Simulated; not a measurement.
# LiC: band edges against volume, part 3 of 4

How does the volume move the gap of LiC?

DFT PBEsol, scalar-relativistic, plane waves, PAW.

So far, gap on the ground-state mesh (eV): step 2 (run at the given cell) 3.24; step 4 (band mesh and path, V/V0 1.06) 3.38; step 5 (effective masses, V/V0 1.06) 3.38; step 8 (curvature at the band edges, V/V0 1.03) 3.32.

### Step 9. Another volume, V/V0 0.97

The next volume of the series.

The cell differs from the one that the last finished run ended in (a 4.105 → 4.027 Å, b 4.105 → 4.027 Å, c 4.105 → 4.027 Å, α 126.4 → 126.7°, γ 96.5 → 96.2°).

input.yaml

```yaml
crystal:
  lattice:
    - [-1.8075542944, 2.3911983317, 2.6897516587]
    - [1.8075542944, -2.3911983317, 2.6897516587]
    - [1.8075542944, 2.3911983317, -2.6897516587]
  atoms:
    - { symbol: Li, position: [0.738279327, 0.238279327, 0.5] }
    - { symbol: Li, position: [0.261720673, 0.761720673, 0.5] }
    - { symbol: C, position: [0.1302225064, 0.0, 0.1302225064] }
    - { symbol: C, position: [0.8697774936, 0.0, 0.8697774936] }
kpoints:
  mp_grid: { grid: [8, 8, 8] }
hamiltonian:
  xc: pbesol
scf:
  occupations: { method: gaussian, width: 0.02 }
output:
  forces: true
  stress: true
  eigenvalues: true
  write_density: true
  write_potential: true
  elf: true
  volumetric_format: npy
relax:
  adjacent_minimum: "off"
  f_tol: 0.001
  max_steps: 60
  cell: { stress_tol: 0.02, fix: [volume] }
```

The run is started by

```bash
$ dft run input.yaml --threads 4 --pin off --max-ram 8192MiB --backend cpu --events-out ev --progress --plain --runs-dir out
```

Numbers of over 12 decimals in the logs are rounded to 6 here.

The log of the run:

```text
[...]
Crystal: 4 atoms, lattice volume = 46.503 Å³
Basis set: ecut = 420 eV, 897 PW (Γ), exchange–correlation on 54×54×54 points (8 copies of the dense FFT grid, shifted against one another)
Bands: 11, of which v1, the nominal top of the filled ones, is band 7 counted from 1 (6 counted from 0)
Symmetry: 8 space group operations
[...]
k-points: 95 of 512
[...]
--- Relaxed structure (5 steps of the walk, 5 accepted, 1 SCFs on fresh bases) ---
[...]
cell:  # Å, volume = 46.5028 Å³
    - [-1.802979, 2.411991, 2.673330]
    - [1.802979, -2.411991, 2.673330]
    - [1.802979, 2.411991, -2.673330]
  atoms:
    - { symbol: Li, position: [0.738474, 0.238474, 0.5] }
    - { symbol: Li, position: [0.261526, 0.761526, 0.5] }
    - { symbol: C, position: [0.130350, 0, 0.130350] }
    - { symbol: C, position: [0.869650, 0, 0.869650] }
[key lines of the parts left out:]
SCF converged after 9 iterations
Free energy (F): -899.115394 eV
Fermi energy:    2.682911 eV
P = ⅓ Tr σ = -0.8418 GPa (-8.418 kbar)
```

Run time: 4.8 s. Hardware: 4 threads of Arm Neoverse V2, shared host; peak memory 0.36 GiB; 17 s of CPU time.

Relaxation path:

```tsv
step	energy less that of the first step (eV)	largest force component (eV/Å)	pressure (GPa)	volume (Å³)
1	0.0000	0.9144	0.55	46.50
2	-0.0070	0.1294	-0.64	46.50
3	-0.0073	0.0114	-0.84	46.50
4	-0.0073	0.0035	-0.84	46.50
5	-0.0073	0.0000	-0.84	46.50
6*	-0.0073	0.0009	-0.84	46.50
```

Relaxation steps marked * repeat the geometry before them on a plane-wave basis chosen anew for their cell, so energy and pressure can jump there.

The run keeps the 8 symmetry operations that it works with, so distortions that break them were not tested.

```tsv
conventional cell, symmetrised	before	after	change
a (Å)	3.615	3.606	-0.3 %
b (Å)	4.782	4.824	+0.9 %
c (Å)	5.380	5.347	-0.6 %
volume (Å³/atom)	11.63	11.63	-0.0 %
```

The relaxed structure:

```xyz
4
Lattice="-1.8030 2.4120 2.6733 1.8030 -2.4120 2.6733 1.8030 2.4120 -2.6733" Properties=species:S:1:pos:R:3 pbc="T T T"
Li    0.0000    2.4120    1.2750
Li    1.8030    0.0000    1.3983
C     0.0000    0.6288    0.0000
C     0.0000    4.1952    0.0000
```

The relaxation ends with a largest force component of 8.7e-4 eV/Å.

### Step 10. Band mesh and path, V/V0 0.97

input.yaml

```yaml
crystal:
  lattice:
    - [-1.8029794579, 2.4119911379, 2.6733304667]
    - [1.8029794579, -2.4119911379, 2.6733304667]
    - [1.8029794579, 2.4119911379, -2.6733304667]
  atoms:
    - { symbol: Li, position: [0.7384736837, 0.2384736837, 0.5] }
    - { symbol: Li, position: [0.2615263163, 0.7615263163, 0.5] }
    - { symbol: C, position: [0.1303500774, 0.0, 0.1303500774] }
    - { symbol: C, position: [0.8696499226, 0.0, 0.8696499226] }
kpoints:
  mp_grid: { grid: [8, 8, 8] }
  band_path:
    path:
      - [[0.0, 0.0, 0.0], [0.5, 0.5, -0.5], [0.36371461, 0.63628539, -0.36371461]]
      - [[-0.36371461, 0.36371461, 0.36371461], [0.0, 0.0, 0.0], [0.45351018, -0.45351018, 0.45351018]]
      - [[0.54648982, 0.45351018, -0.45351018], [0.5, 0.5, -0.5]]
      - [[0.0, 0.0, 0.0], [0.0, 0.5, 0.0], [0.25, 0.25, 0.25], [0.5, 0.0, 0.0], [0.0, 0.0, 0.0], [0.0, 0.0, 0.5], [0.25, 0.25, 0.25]]
    npoints: 8
hamiltonian:
  xc: pbesol
scf:
  occupations: { method: gaussian, width: 0.01 }
  n_extra_bands: 10
output:
  eigenvalues: true
  boltztrap: { nscf_kmesh: [12, 12, 12] }
checkpoint:
  read: start.run
  write: ck
  compress: false
  write_wavefunctions: false
  write_every: 100000
```

The log of the run:

```text
[...]
Crystal: 4 atoms, lattice volume = 46.503 Å³
Basis set: ecut = 420 eV, 899 PW (Γ)
Bands: 17, of which v1, the nominal top of the filled ones, is band 7 counted from 1 (6 counted from 0)
Symmetry: 8 space group operations
[...]
k-points: 95 of 512
[...]
--- Band table (eV; the first three rows and the last of 95) ---
  k-point 0: bands = [... 3 lower, -1.0918, -0.8168, 0.6830, 0.7993, 4.2836, 7.5147, 8.7683, 10.7800, ... 6 higher]
  k-point 1: bands = [... 3 lower, -1.5698, -0.3451, 0.4749, 0.6059, 4.6258, 6.9786, 9.0413, 10.5432, ... 6 higher]
  k-point 2: bands = [... 3 lower, -1.9961, -0.3492, 0.0620, 0.5947, 5.4050, 5.7783, 9.6410, 10.8572, ... 6 higher]
  k-point 94: bands = [... 3 lower, -2.9210, -1.0889, -0.0792, 0.1975, 8.1393, 8.7591, 8.7804, 10.4507, ... 6 higher]
[key lines of the parts left out:]
SCF converged after 6 iterations
Free energy (F): -899.115337 eV
Fermi energy:    2.682857 eV
```

Elapsed: 2.4 s, on 4 threads; peak memory 0.34 GiB; 8.4 s of CPU time.

The electronic bands at the labelled points (eV, zero at the Fermi level of the run; v1 is the highest filled band, c1 the lowest empty one):

```tsv
point	v4	v3	v2	v1	c1	c2	c3
Γ	-3.77	-3.50	-2.00	-1.88	1.60	4.83	6.08
halfway	-4.86	-3.90	-2.35	-1.89	3.64	5.40	6.54
X	-5.60	-3.77	-2.76	-2.48	5.46	6.08	6.10
halfway	-5.49	-3.71	-3.10	-2.37	5.53	5.54	5.85
F2	-5.16	-3.65	-3.54	-2.28	4.47	5.20	5.31
jump to Σ0	-5.16	-3.65	-3.54	-2.28	4.47	5.20	5.31
halfway	-4.01	-3.86	-2.63	-2.41	2.72	3.20	5.39
Γ	-3.77	-3.50	-2.00	-1.88	1.60	4.83	6.08
halfway	-5.42	-3.04	-2.22	-1.78	3.67	4.74	5.92
Y0	-5.62	-3.75	-2.74	-2.42	5.45	5.98	6.00
jump to U0	-5.62	-3.75	-2.74	-2.42	5.45	5.98	6.00
halfway	-5.61	-3.77	-2.76	-2.47	5.46	6.05	6.07
X	-5.60	-3.77	-2.76	-2.48	5.46	6.08	6.10
jump to Γ	-3.77	-3.50	-2.00	-1.88	1.60	4.83	6.08
halfway	-4.09	-3.83	-2.45	-2.16	2.21	4.31	6.37
R	-4.44	-4.33	-2.51	-2.44	1.81	5.71	6.56
halfway	-4.63	-4.24	-2.88	-1.99	2.12	4.73	7.47
W	-4.85	-3.83	-3.44	-1.60	2.44	4.22	8.01
halfway	-5.39	-3.20	-2.90	-1.75	3.20	4.01	7.78
S	-5.73	-2.57	-2.25	-2.09	3.84	4.50	6.82
halfway	-5.04	-2.67	-2.21	-2.08	2.79	4.70	6.52
Γ	-3.77	-3.50	-2.00	-1.88	1.60	4.83	6.08
halfway	-4.68	-3.03	-2.62	-2.09	2.72	3.10	6.96
T	-4.98	-3.62	-3.08	-1.82	1.77	3.84	8.54
halfway	-4.92	-3.72	-3.28	-1.69	2.09	4.02	8.23
W	-4.85	-3.83	-3.44	-1.60	2.44	4.22	8.01
```

The electronic bands as a text plot (rows in eV, shown from -5.7 to 5.0 only; labels by their first letter):

```
    4.8 |++       +++    ++++++       +   +        +++++
    4.3 |    +                +    +++     +++   ++     +       +
    3.9 |          ++   +                     +++++      +  ++++
    3.4 |   +       ++ +                       +   +       +
    3.0 |  +         ++      +                +     +     +
    2.5 |             +                    +++            +     +
    2.1 | +            ++   +      ++++  ++          +  ++ +  ++
    1.6 |+               +++           ++             ++    ++
    1.2 |
    0.7 |
    0.3 |
   -0.1 |
   -0.6 |
   -1.0 |
   -1.5 |                                  ****                **
   -1.9 |*****           *******   **     *    ********** *****
   -2.4 |  **************   * ***** ******       ****   **
   -2.8 |     ***    **    * *  ***      **    **   **  ****
   -3.3 |        * **         *            ****       **   ******
   -3.7 |***********  *****    *******      **              *****
   -4.2 | *         ***    *        ********         ****
   -4.6 |  *        *       *           ****             **
   -5.1 |   **    **         *              ***     *      ******
   -5.5 |     ****            *****            *****
         Γ      XF|Σ      Γ     YX|Γ    R   W    S    Γ      T  W
```

On this path the gap is indirect, 3.20 eV, with the valence top at W and the conduction bottom at Γ. The least direct gap is 3.48 eV.

### Step 11. Effective masses, V/V0 0.97

input.yaml, the sections that differ from step 10:

```yaml
kpoints:
  mp_grid: { grid: [8, 8, 8] }
output:
  eigenvalues: true
  eigenstates:
    kpoints:
      - [0.0, 0.0, 0.0]
      - [-0.002295625, 0.002295625, 0.002295625]
      - [0.003071042, -0.003071042, 0.003071042]
      - [0.00340379, 0.00340379, -0.00340379]
      - [0.000548303, -0.000548303, 0.003794807]
      - [-0.003794807, 0.003794807, -0.000548303]
      - [0.000783591, 0.004030095, -0.000783591]
      - [-0.004030095, -0.000783591, 0.004030095]
      [... 257 more points cut here ...]
# crystal, hamiltonian, scf, checkpoint: as in step 10
```

The log of the run:

```text
[...]
Crystal: 4 atoms, lattice volume = 46.503 Å³
Basis set: ecut = 420 eV, 899 PW (Γ)
Bands: 17, of which v1, the nominal top of the filled ones, is band 7 counted from 1 (6 counted from 0)
Symmetry: 8 space group operations
[...]
k-points: 95 of 512
[...]
--- Band table (eV; the first three rows and the last of 95) ---
  k-point 0: bands = [... 3 lower, -1.0918, -0.8168, 0.6830, 0.7993, 4.2836, 7.5147, 8.7683, 10.7800, ... 6 higher]
  k-point 1: bands = [... 3 lower, -1.5698, -0.3451, 0.4749, 0.6059, 4.6258, 6.9786, 9.0413, 10.5432, ... 6 higher]
  k-point 2: bands = [... 3 lower, -1.9961, -0.3492, 0.0620, 0.5947, 5.4050, 5.7783, 9.6410, 10.8572, ... 6 higher]
  k-point 94: bands = [... 3 lower, -2.9210, -1.0889, -0.0792, 0.1975, 8.1393, 8.7591, 8.7804, 10.4507, ... 6 higher]
[key lines of the parts left out:]
SCF converged after 6 iterations
Free energy (F): -899.115337 eV
Fermi energy:    2.682857 eV
```

Elapsed: 2 s, on 4 threads; peak memory 0.34 GiB; 7.2 s of CPU time.

Principal masses from central differences at 0.008 and 0.03 1/Å; none where several bands meet, where no mass tensor could be fitted or where the gap at the point is too small for a parabola. Band extrema:

```tsv
band	point	k1	k2	k3	valleys in the zone	degeneracy	E - E_VBM (eV)	direct gap there (eV)	m1 (m_e)	m2 (m_e)	m3 (m_e)	DOS mass of one valley (m_e)	conductivity mass (m_e)	non-parabolicity (1/eV)
conduction	Γ	0	0	0	1	1	3.202	3.484	0.424	0.467	1.35	0.644	0.572	-
conduction	T	0	0	-0.5	2	1	3.375	3.594	0.63	0.889	0.972	0.817	0.802	-
conduction	R	0	-0.5	0	2	1	3.41	4.252	0.437	1.04	1.66	0.911	0.779	-
valence	W	0.25	0.25	0.25	2	1	0	4.038	0.874	3.09	4.08	2.23	1.75	-
valence	(0.16,-0.16,0.36)	0.1646	-0.1646	0.3624	4	1	-0.0606	4.971	0.878	3.5	4.16	2.34	1.8	-
```

At V/V0 = 0.97 the gap is 3.20 eV, from W to Γ, against 3.32 eV (W to Γ) at 1.03.

### Step 12. Another volume, V/V0 0.94

The next volume of the series.

The cell differs from the one that the last finished run ended in (a 4.027 → 3.985 Å, b 4.027 → 3.985 Å, c 4.027 → 3.985 Å, β 106.4 → 107.2°, γ 96.8 → 96.2°).

input.yaml

```yaml
crystal:
  lattice:
    - [-1.7887242345, 2.3662882042, 2.6617313746]
    - [1.7887242345, -2.3662882042, 2.6617313746]
    - [1.7887242345, 2.3662882042, -2.6617313746]
  atoms:
    - { symbol: Li, position: [0.738279327, 0.238279327, 0.5] }
    - { symbol: Li, position: [0.261720673, 0.761720673, 0.5] }
    - { symbol: C, position: [0.1302225064, 0.0, 0.1302225064] }
    - { symbol: C, position: [0.8697774936, 0.0, 0.8697774936] }
kpoints:
  mp_grid: { grid: [8, 8, 8] }
hamiltonian:
  xc: pbesol
scf:
  occupations: { method: gaussian, width: 0.02 }
output:
  forces: true
  stress: true
  eigenvalues: true
  write_density: true
  write_potential: true
  elf: true
  volumetric_format: npy
relax:
  adjacent_minimum: "off"
  f_tol: 0.001
  max_steps: 60
  cell: { stress_tol: 0.02, fix: [volume] }
```

The log of the run:

```text
[...]
Crystal: 4 atoms, lattice volume = 45.065 Å³
Basis set: ecut = 420 eV, 871 PW (Γ), exchange–correlation on 54×54×54 points (8 copies of the dense FFT grid, shifted against one another)
Bands: 11, of which v1, the nominal top of the filled ones, is band 7 counted from 1 (6 counted from 0)
Symmetry: 8 space group operations
[...]
k-points: 95 of 512
[...]
--- Relaxed structure (6 steps of the walk, 6 accepted, 2 SCFs on fresh bases) ---
[...]
cell:  # Å, volume = 45.0646 Å³
    - [-1.778486, 2.397558, 2.642140]
    - [1.778486, -2.397558, 2.642140]
    - [1.778486, 2.397558, -2.642140]
  atoms:
    - { symbol: Li, position: [0.738606, 0.238606, 0.5] }
    - { symbol: Li, position: [0.261394, 0.761394, 0.5] }
    - { symbol: C, position: [0.131020, 0, 0.131020] }
    - { symbol: C, position: [0.868980, 0, 0.868980] }
[key lines of the parts left out:]
SCF converged after 8 iterations
Free energy (F): -899.117339 eV
Fermi energy:    2.834741 eV
P = ⅓ Tr σ = 0.4445 GPa (4.445 kbar)
```

Run time: 6.2 s. Hardware: 4 threads; peak memory 0.36 GiB; 22 s of CPU time.

Step by step:

```tsv
step	energy less that of the first step (eV)	largest force component (eV/Å)	pressure (GPa)	volume (Å³)
1	0.0000	1.9203	3.32	45.06
2	-0.0255	0.2398	0.84	45.06
3	-0.0262	0.0080	0.47	45.06
4	-0.0262	0.0049	0.45	45.06
5	-0.0262	0.0002	0.45	45.06
6*	-0.0263	0.0017	0.45	45.06
7	-0.0263	0.0004	0.44	45.06
8*	-0.0263	0.0004	0.44	45.06
```

Relaxation steps marked * repeat the geometry before them on a plane-wave basis chosen anew for their cell, so energy and pressure can jump there.

The run keeps the 8 symmetry operations that it works with, so distortions that break them were not tested.

```tsv
conventional cell, symmetrised	before	after	change
a (Å)	3.577	3.557	-0.6 %
b (Å)	4.733	4.795	+1.3 %
c (Å)	5.323	5.284	-0.7 %
volume (Å³/atom)	11.27	11.27	-0.0 %
```

The relaxation ends with a largest force component of 3.9e-4 eV/Å.

### Step 13. Band mesh and path, V/V0 0.94

input.yaml

```yaml
crystal:
  lattice:
    - [-1.7784858528, 2.3975575344, 2.6421398479]
    - [1.7784858528, -2.3975575344, 2.6421398479]
    - [1.7784858528, 2.3975575344, -2.6421398479]
  atoms:
    - { symbol: Li, position: [0.738606165, 0.238606165, 0.5] }
    - { symbol: Li, position: [0.261393835, 0.761393835, 0.5] }
    - { symbol: C, position: [0.1310203029, 0.0, 0.1310203029] }
    - { symbol: C, position: [0.8689796971, 0.0, 0.8689796971] }
kpoints:
  mp_grid: { grid: [8, 8, 8] }
  band_path:
    path:
      - [[0.0, 0.0, 0.0], [0.5, 0.5, -0.5], [0.36327374, 0.63672626, -0.36327374]]
      - [[-0.36327374, 0.36327374, 0.36327374], [0.0, 0.0, 0.0], [0.4558574, -0.4558574, 0.4558574]]
      - [[0.5441426, 0.4558574, -0.4558574], [0.5, 0.5, -0.5]]
      - [[0.0, 0.0, 0.0], [0.0, 0.5, 0.0], [0.25, 0.25, 0.25], [0.5, 0.0, 0.0], [0.0, 0.0, 0.0], [0.0, 0.0, 0.5], [0.25, 0.25, 0.25]]
    npoints: 8
hamiltonian:
  xc: pbesol
scf:
  occupations: { method: gaussian, width: 0.01 }
  n_extra_bands: 10
output:
  eigenvalues: true
  boltztrap: { nscf_kmesh: [12, 12, 12] }
checkpoint:
  read: start.run
  write: ck
  compress: false
  write_wavefunctions: false
  write_every: 100000
```

The log of the run:

```text
[...]
Crystal: 4 atoms, lattice volume = 45.065 Å³
Basis set: ecut = 420 eV, 889 PW (Γ)
Bands: 17, of which v1, the nominal top of the filled ones, is band 7 counted from 1 (6 counted from 0)
Symmetry: 8 space group operations
[...]
k-points: 95 of 512
[...]
--- Band table (eV; the first three rows and the last of 95) ---
  k-point 0: bands = [... 3 lower, -0.8848, -0.6729, 0.8796, 1.0091, 4.4036, 7.7332, 9.1642, 11.1106, ... 6 higher]
  k-point 1: bands = [... 3 lower, -1.3973, -0.1651, 0.6591, 0.8002, 4.7617, 7.1831, 9.4476, 10.8445, ... 6 higher]
  k-point 2: bands = [... 3 lower, -1.8308, -0.1817, 0.2258, 0.7755, 5.5723, 5.9629, 10.0042, 11.1833, ... 6 higher]
  k-point 94: bands = [... 3 lower, -2.8257, -0.9553, 0.0965, 0.3557, 8.4317, 9.0301, 9.0383, 10.8457, ... 6 higher]
[key lines of the parts left out:]
SCF converged after 6 iterations
Free energy (F): -899.117285 eV
Fermi energy:    2.834688 eV
```

Elapsed: 2.2 s, on 4 threads; peak memory 0.34 GiB; 7.8 s of CPU time.

The electronic bands at the labelled points (eV, zero at the Fermi level of the run; v1 is the highest filled band, c1 the lowest empty one):

```tsv
point	v4	v3	v2	v1	c1	c2	c3
Γ	-3.72	-3.51	-1.96	-1.83	1.57	4.90	6.33
halfway	-4.87	-3.92	-2.31	-1.85	3.71	5.49	6.78
X	-5.66	-3.79	-2.74	-2.48	5.60	6.20	6.20
halfway	-5.54	-3.73	-3.10	-2.35	5.62	5.68	5.96
F2	-5.19	-3.67	-3.55	-2.25	4.53	5.29	5.43
jump to Σ0	-5.19	-3.67	-3.55	-2.25	4.53	5.29	5.43
halfway	-3.96	-3.88	-2.62	-2.40	2.73	3.20	5.54
Γ	-3.72	-3.51	-1.96	-1.83	1.57	4.90	6.33
halfway	-5.45	-3.05	-2.18	-1.74	3.75	4.83	6.04
Y0	-5.67	-3.77	-2.72	-2.42	5.59	6.11	6.12
jump to U0	-5.67	-3.77	-2.72	-2.42	5.59	6.11	6.12
halfway	-5.66	-3.79	-2.73	-2.46	5.59	6.17	6.18
X	-5.66	-3.79	-2.74	-2.48	5.60	6.20	6.20
jump to Γ	-3.72	-3.51	-1.96	-1.83	1.57	4.90	6.33
halfway	-4.05	-3.85	-2.43	-2.13	2.20	4.34	6.59
R	-4.49	-4.30	-2.49	-2.42	1.77	5.80	6.72
halfway	-4.60	-4.29	-2.89	-1.96	2.12	4.82	7.66
W	-4.83	-3.87	-3.48	-1.57	2.48	4.29	8.22
halfway	-5.41	-3.20	-2.88	-1.73	3.26	4.09	7.93
S	-5.77	-2.53	-2.21	-2.08	3.93	4.59	7.00
halfway	-5.05	-2.64	-2.18	-2.03	2.83	4.78	6.75
Γ	-3.72	-3.51	-1.96	-1.83	1.57	4.90	6.33
halfway	-4.67	-3.02	-2.61	-2.06	2.74	3.13	7.17
T	-4.97	-3.64	-3.09	-1.80	1.79	3.90	8.67
halfway	-4.91	-3.75	-3.31	-1.67	2.12	4.09	8.39
W	-4.83	-3.87	-3.48	-1.57	2.48	4.29	8.22
```

The electronic bands as a text plot (rows in eV, shown from -5.8 to 5.1 only; labels by their first letter):

```
    4.9 |++       +++    ++++++       +   +        +++++
    4.4 |    +                     +++     +++   ++     +       +
    4.0 |          ++   +     +               +++++      +  ++++
    3.5 |   +       ++ +                       +           +
    3.1 |  +         ++      +                +    +      +
    2.6 |             +                     ++      +     +     +
    2.2 | +            +    +       +++   ++         +   + +   +
    1.7 |+              ++++       +   +++            +++   +++
    1.2 |
    0.8 |
    0.3 |
   -0.1 |
   -0.6 |
   -1.0 |
   -1.5 |                                  ****                **
   -1.9 |*****          ********   ***    *    ****************
   -2.4 |   *************   * ***** ******       ****   **
   -2.8 |     ***    **    * ** ***      **    **   **  ****
   -3.3 |        * **    **                ****       **   ******
   -3.7 |***********  *****    *******      **         *    *****
   -4.2 | *         **     *         *******         ** *
   -4.6 |  *        *       *          ******            **     *
   -5.1 |   **    **         *               **     *      *****
   -5.5 |     ****            *****            *****
         Γ      XF|Σ      Γ     YX|Γ    R   W    S    Γ      T  W
```

On this path the gap is indirect, 3.14 eV, with the valence top at W and the conduction bottom at Γ. The least direct gap is 3.40 eV.

### Step 14. Curvature at the band edges, V/V0 0.94

input.yaml, the sections that differ from step 13:

```yaml
kpoints:
  mp_grid: { grid: [8, 8, 8] }
output:
  eigenvalues: true
  eigenstates:
    kpoints:
      - [0.0, 0.0, 0.0]
      - [-0.002264439, 0.002264439, 0.002264439]
      - [0.003052665, -0.003052665, 0.003052665]
      - [0.003364077, 0.003364077, -0.003364077]
      - [0.00055736, -0.00055736, 0.00375976]
      - [-0.00375976, 0.00375976, -0.00055736]
      - [0.000777562, 0.003979961, -0.000777562]
      - [-0.003979961, -0.000777562, 0.003979961]
      [... 257 more points cut here ...]
# crystal, hamiltonian, scf, checkpoint: as in step 13
```

The log of the run:

```text
[...]
Crystal: 4 atoms, lattice volume = 45.065 Å³
Basis set: ecut = 420 eV, 889 PW (Γ)
Bands: 17, of which v1, the nominal top of the filled ones, is band 7 counted from 1 (6 counted from 0)
Symmetry: 8 space group operations
[...]
k-points: 95 of 512
[...]
--- Band table (eV; the first three rows and the last of 95) ---
  k-point 0: bands = [... 3 lower, -0.8848, -0.6729, 0.8796, 1.0091, 4.4036, 7.7332, 9.1642, 11.1106, ... 6 higher]
  k-point 1: bands = [... 3 lower, -1.3973, -0.1651, 0.6591, 0.8002, 4.7617, 7.1831, 9.4476, 10.8445, ... 6 higher]
  k-point 2: bands = [... 3 lower, -1.8308, -0.1817, 0.2258, 0.7755, 5.5723, 5.9629, 10.0042, 11.1833, ... 6 higher]
  k-point 94: bands = [... 3 lower, -2.8257, -0.9553, 0.0965, 0.3557, 8.4317, 9.0301, 9.0383, 10.8457, ... 6 higher]
[key lines of the parts left out:]
SCF converged after 6 iterations
Free energy (F): -899.117285 eV
Fermi energy:    2.834688 eV
```

Wall time 1.9 s (4 threads); peak memory 0.34 GiB.

At V/V0 = 0.94 the gap is 3.14 eV, from W to Γ, against 3.20 eV (W to Γ) at 0.97.

(Part 3 of 4 ends here.)

[Launcher and loader lines and one remark on files are left out of these logs.]

[Logs are printed without paths, hosts, clocks, repeated set-up lines and the standing remarks that a program may print on its own settings, such as how far it seeks lower states.]

[Hosts, paths, dates, database ids (printed as entryN), source tags and the programs' standing remarks are cut or masked in the printed files.]
